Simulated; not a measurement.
# MoSe2 (P6_3/mmc): how G0W0 depends on its starting point, part 2 of 2

How much of the starting functional survives in the G0W0 gap of MoSe2 (P6_3/mmc)?

G0W0 on several functionals, plane waves, PAW. Known limits of the many-body steps: not at the basis limit; no spin-orbit coupling; coarse k mesh.

So far. Step 2 (G0W0 on LDA): The gap on the mesh goes from 0.81 eV to 1.15 eV, a correction of +0.34 eV. Between the two edge states, bare exchange in place of the xc potential would open the gap by 4.47 eV, and correlation takes back 4.14 eV.

The database entry behind the starting cell has ideal inner coordinates that were not refined, so it need not match the best structure at ambient conditions.

In doubt: masses and optical values from hybrid runs of this build are listed as unsure (steps 3, 4), which bears on the screening that GW takes from such a start.

## Step 3: G0W0 on HSE06

One-shot GW remembers its start. Another functional's orbitals and levels show by how much.

This step: G0W0 on HSE06, plane waves, PAW.

The input, input.yaml:

```yaml
crystal:
  lattice:
    - [3.288, 0.0, 0.0]
    - [-1.644, 2.8474915276, 0.0]
    - [0.0, 0.0, 12.9]
  atoms:
    - { symbol: Mo, position: [0.3333333333, 0.6666666667, 0.25] }
    - { symbol: Mo, position: [0.6666666667, 0.3333333333, 0.75] }
    - { symbol: Se, position: [0.3333333333, 0.6666666667, 0.6224950393] }
    - { symbol: Se, position: [0.6666666667, 0.3333333333, 0.1224950393] }
    - { symbol: Se, position: [0.3333333333, 0.6666666667, 0.8775049607] }
    - { symbol: Se, position: [0.6666666667, 0.3333333333, 0.3775049607] }
kpoints:
  mp_grid: { grid: [6, 6, 2] }
hamiltonian:
  xc: hse06
scf:
  occupations: { method: fixed }
gw:
  n_empty_bands: 956
  ecut_chi: 230.0
  qp_bands: [v2, c2]
  qp_kpoints: band_edges
  screening: { model: contour_deformation }
```

On the command line:

```sh
$ dft run input.yaml --threads 3 --pin off --max-ram 92160MiB --backend cuda --events-out ev --progress --plain --runs-dir out --devices 1 --max-vram 13GiB  # rebuilt from the run's record
```

Numbers of over 12 decimals in the logs are rounded to 6 here.

The program printed:

```text
GPUs: using 1 of 1 available (devices: 1).
[...]
davidson cushion auto → on  (no smearing: the cushion is to keep the highest requested band from converging to the state above it; pin scf.eigensolver.cushion to override)
[...]
GPU FFT provider: cuFFT
GPU libraries: cuBLAS 13.8.2, cuFFT 12.4.0, cuSOLVER 12.3.4
Crystal: 6 atoms, lattice volume = 120.777 Å³
Basis set: ecut = 420 eV, 2395 PW (Γ)
Bands: 56, of which v1, the nominal top of the filled ones, is band 46 counted from 1 (45 counted from 0)
Symmetry: 24 space group operations
[...]
k-points: 14 of 72
[...]
GPU buffer pool allocated for 51840 grid points (all kernels)
[...]
SCF iter   1: F=—  HF=-31792.311910 eV  |F-HF|=—  |Δ(HF+E_count)|=         —  Δρ=5.14e-3  dr2=1.43e-2  ethr=1.77e-3  ⟨swp⟩=6.1  Hψ=3117  notcnv=0
[...]
SCF iter   5: F=-31792.323419 eV  HF=-31792.323425 eV  |F-HF|=5.67e-6  |Δ(HF+E_count)|=   2.06e-4  Δρ=1.27e-4  dr2=1.81e-5  ethr=9.70e-7  ⟨swp⟩=3.0  Hψ=1842  notcnv=0
SCF 1 stopped early in 5 iterations: F = -31792.323419 eV  dr2 = 1.81e-5
[...]
GPU FFT provider: cuFFT
GPU libraries: cuBLAS 13.8.2, cuFFT 12.4.0, cuSOLVER 12.3.4
[...]
GPU buffer pool allocated for 51840 grid points (all kernels)
[...]
Free energy (F): -31802.283851 eV
Frozen-core exchange: fock
[...]
Internal energy: -31802.283851 eV  (E = F + TS)
E sigma→0 (E₀):  -31802.283851 eV
Fermi energy:    12.153985 eV
[...]
--- Band table (eV; the first three rows and the last of 14) ---
  k-point 0: bands = [... 42 lower, 10.3664, 10.9411, 11.1584, 12.1540, 15.2718, 15.2718, 15.3395, 15.3395]
  k-point 1: bands = [... 42 lower, 10.3402, 10.3402, 11.9295, 11.9295, 15.2903, 15.2903, 15.2903, 15.2903]
  k-point 2: bands = [... 42 lower, 10.2176, 10.9274, 11.1721, 11.4281, 14.3380, 14.7057, 14.8943, 14.9343]
  k-point 13: bands = [... 42 lower, 9.2090, 9.2090, 11.6843, 11.6843, 13.6554, 13.6554, 14.9715, 14.9715]
  guard bands above this table: 6 of the run's 56 bands. The solve was not asked for them (output.publish_guard_bands: true or output.eigenvalues: true publishes all)
[...]
0    45     11.1584   -18.0216     1.3514   -16.3846  0.7847    10.8717    10.8728  root
     0    46     12.1540   -19.6269     0.3103   -19.2455  0.7611    12.0829    12.0830  root
     0    47     15.2718   -13.6065    -4.2845   -17.7566  0.7671    15.1377    15.1374  root
     0    48     15.2718   -13.6065    -4.2845   -17.7566  0.7671    15.1377    15.1374  root
     1    45     11.9295   -19.2692     0.5256   -18.6488  0.7645    11.8346    11.8347  root
     1    46     11.9295   -19.2692     0.5256   -18.6488  0.7645    11.8346    11.8347  root
     1    47     15.2903   -13.5612    -4.2851   -17.7053  0.7665    15.1497    15.1494  root
     1    48     15.2903   -13.5612    -4.2851   -17.7053  0.7665    15.1497    15.1494  root
[...]
13    45     11.6843   -18.7833     0.1700   -18.5785  0.7586    11.6495    11.6495  root
    13    46     11.6843   -18.7833     0.1700   -18.5785  0.7586    11.6495    11.6495  root
    13    47     13.6554   -15.7929    -3.9854   -19.8181  0.7502    13.6952    13.6951  root
    13    48     13.6554   -15.7929    -3.9854   -19.8181  0.7502    13.6952    13.6951  root
```

It took 5.6 min on 1 × NVIDIA H100 80GB HBM3 (shared by 6 runs) with 3 threads of AMD EPYC 7R13 (Zen 3), shared host; peak memory 4.1 GiB; 7.9 min of CPU time.

This step gave:

| Quantity | Value |
| --- | --- |
| bands summed | 1002 |
| RPA ε∞ on this mesh (eigenvalues) | 6.022, 12.74, 12.74 |
| plane waves in the screening matrix | 925 |
| q-points in the mesh | 72 |
| G0W0 gap on the mesh | 1.366 eV |
| k of the valence top | 0, 0, 0 |
| k of the conduction bottom | 0.1667, 0.1667, 0 |
| starting gap on the mesh | 1.369 eV |
| Z at the valence top | 0.7611 |
| Z at the conduction bottom | 0.7713 |
| least direct G0W0 gap on the computed points | 1.927 eV |

Against the run with 6×6×2 mesh, 956 empty bands, screening to 230 eV on LDA, the gap moves by +0.22 eV, while the start moved by +0.56 eV.

## Step 4: G0W0 on PBE0

This step: G0W0 on PBE0, plane waves, PAW.

input.yaml: that of step 3 with these lines changed.

```diff
@@ -15,3 +15,3 @@
 hamiltonian:
-  xc: hse06
+  xc: pbe0
 scf:
```

The program printed:

```text
GPUs: using 1 of 1 available (devices: 1).
[...]
GPU FFT provider: cuFFT
GPU libraries: cuBLAS 13.8.2, cuFFT 12.4.0, cuSOLVER 12.3.4
Crystal: 6 atoms, lattice volume = 120.777 Å³
Basis set: ecut = 420 eV, 2395 PW (Γ)
Bands: 56, of which v1, the nominal top of the filled ones, is band 46 counted from 1 (45 counted from 0)
Symmetry: 24 space group operations
[...]
k-points: 14 of 72
[...]
1    47     15.6469   -13.5517    -4.2020   -17.3441  0.7845    15.2393    15.2374  root
     1    48     15.6469   -13.5517    -4.2020   -17.3441  0.7845    15.2393    15.2374  root
[...]
13    45     11.3473   -18.7799     0.1314   -18.8875  0.7777    11.5860    11.5864  root
    13    46     11.3473   -18.7799     0.1314   -18.8875  0.7777    11.5860    11.5864  root
    13    47     13.9809   -15.7695    -3.9110   -19.4558  0.7698    13.7566    13.7561  root
    13    48     13.9809   -15.7695    -3.9110   -19.4558  0.7698    13.7566    13.7561  root
[key lines of the parts left out:]
Free energy (F): -31801.212985 eV
Fermi energy:    11.823128 eV
```

It took 3.4 min on 1 × NVIDIA H100 80GB HBM3 (shared by 6 runs) with 3 threads; peak memory 4.1 GiB; 4.6 min of CPU time.

This step gave:

```
bands summed                                 : 1002
RPA ε∞ on this mesh (eigenvalues)            : 5.468, 10.89, 10.89
plane waves in the screening matrix          : 925
G0W0 gap on the mesh                         : 1.492 eV
k of the valence top                         : 0, 0, 0
k of the conduction bottom                   : 0.1667, 0.1667, 0
starting gap on the mesh                     : 2.028 eV
least direct G0W0 gap on the computed points : 2.050 eV
```

Against the run with 6×6×2 mesh, 956 empty bands, screening to 230 eV on HSE06, the gap moves by +0.13 eV, while the start moved by +0.66 eV.

## Step 5: The starts together

All on the 6×6×2 mesh with 956 empty bands and screening to 230 eV. Times are wall times on 1 × NVIDIA H100 80GB HBM3 (shared by 6 runs) with 3 threads of AMD EPYC 7R13 (Zen 3), shared host, good to a factor of about two.

| start | starting gap (eV) | shift (eV) | G0W0 gap (eV) | RPA ε∞ (harmonic mean) | Z (valence, conduction) | time |
| --- | --- | --- | --- | --- | --- | --- |
| LDA | 0.81 | +0.34 | 1.15 | 12.02 | 0.73, 0.75 | 97 s |
| HSE06 | 1.37 | −0.004 | 1.37 | 9.29 | 0.76, 0.77 | 5.6 min |
| PBE0 | 2.03 | −0.54 | 1.49 | 8.18 | 0.78, 0.79 | 3.4 min |

How the two edges are built up, in eV (the quasiparticle level is the starting level plus Σx plus Σc less Vxc):

| run | edge | start | Σx | Σc | Vxc | Z | QP |
| --- | --- | --- | --- | --- | --- | --- | --- |
| LDA | valence top | 12.22 | -19.61 | 0.17 | -19.40 | 0.73 | 12.19 |
| LDA | conduction bottom | 13.03 | -13.35 | -3.96 | -17.62 | 0.75 | 13.33 |
| HSE06 | valence top | 12.15 | -19.63 | 0.31 | -19.25 | 0.76 | 12.08 |
| HSE06 | conduction bottom | 13.52 | -13.13 | -3.85 | -16.91 | 0.77 | 13.45 |
| PBE0 | valence top | 11.82 | -19.64 | 0.28 | -19.56 | 0.78 | 12.02 |
| PBE0 | conduction bottom | 13.85 | -13.09 | -3.79 | -16.54 | 0.79 | 13.51 |

For a hybrid start, Vxc holds its share of exact exchange.

## Step 6: What came out

| Item | Value |
| --- | --- |
| G0W0@LDA | 1.15 eV (start 0.81 eV) |
| G0W0@HSE06 | 1.37 eV (start 1.37 eV) |
| G0W0@PBE0 | 1.49 eV (start 2.03 eV) |
| known limits | not at the basis limit; no spin-orbit coupling; coarse k mesh |

**Reading.** The starting gaps span 1.22 eV and the G0W0 gaps 0.34 eV. Between LDA and PBE0, 0.34 eV of the 1.22 eV survives, 28 %. PBE0 screens less than LDA (ε∞ 8.18 against 12.02). Of the 0.34 eV by which its G0W0 gap is higher, the correlation part gives +0.07 eV, and exchange with the one-particle terms, which follow the orbitals, +0.28 eV. On PBE0 the correction is negative: that start lies above its own G0W0 value. The smallest correction, −0.004 eV, is on HSE06, the start nearest to reproducing itself. Bands and cutoff are finite, so the gap is not at the basis limit. The miss can reach some tenths of an eV and take either sign; the mesh is an error of its own. The 6×6×2 mesh is coarse for this cell (its supercell is 20 Å along the shortest edge). The RPA ε∞ on it, from the LDA start, is 7.82 and 16.44; such meshes misread the long-range screening, most where the gap is narrow. The program warns that the mesh is coarse for exact exchange, which bears on the hybrid start's gap. The many-body steps are scalar-relativistic: spin-orbit coupling is not in them.

[Paths, hosts, dates, memory and timing lines, banners, echoed tables and standing remarks are left out of the program output.]

[Logs are printed without paths, hosts, clocks, repeated set-up lines and the standing remarks that a program may print on its own settings, such as how far it seeks lower states.]

[Runs of the session that timed out or met a known fault of the program may be left out.]

[Cells called generated may have been cut or substituted from an entry of the Crystallography Open Database or the Materials Project.]

[Hosts, paths, dates, database ids (printed as entryN), source tags and the programs' standing remarks are cut or masked in the printed files.]
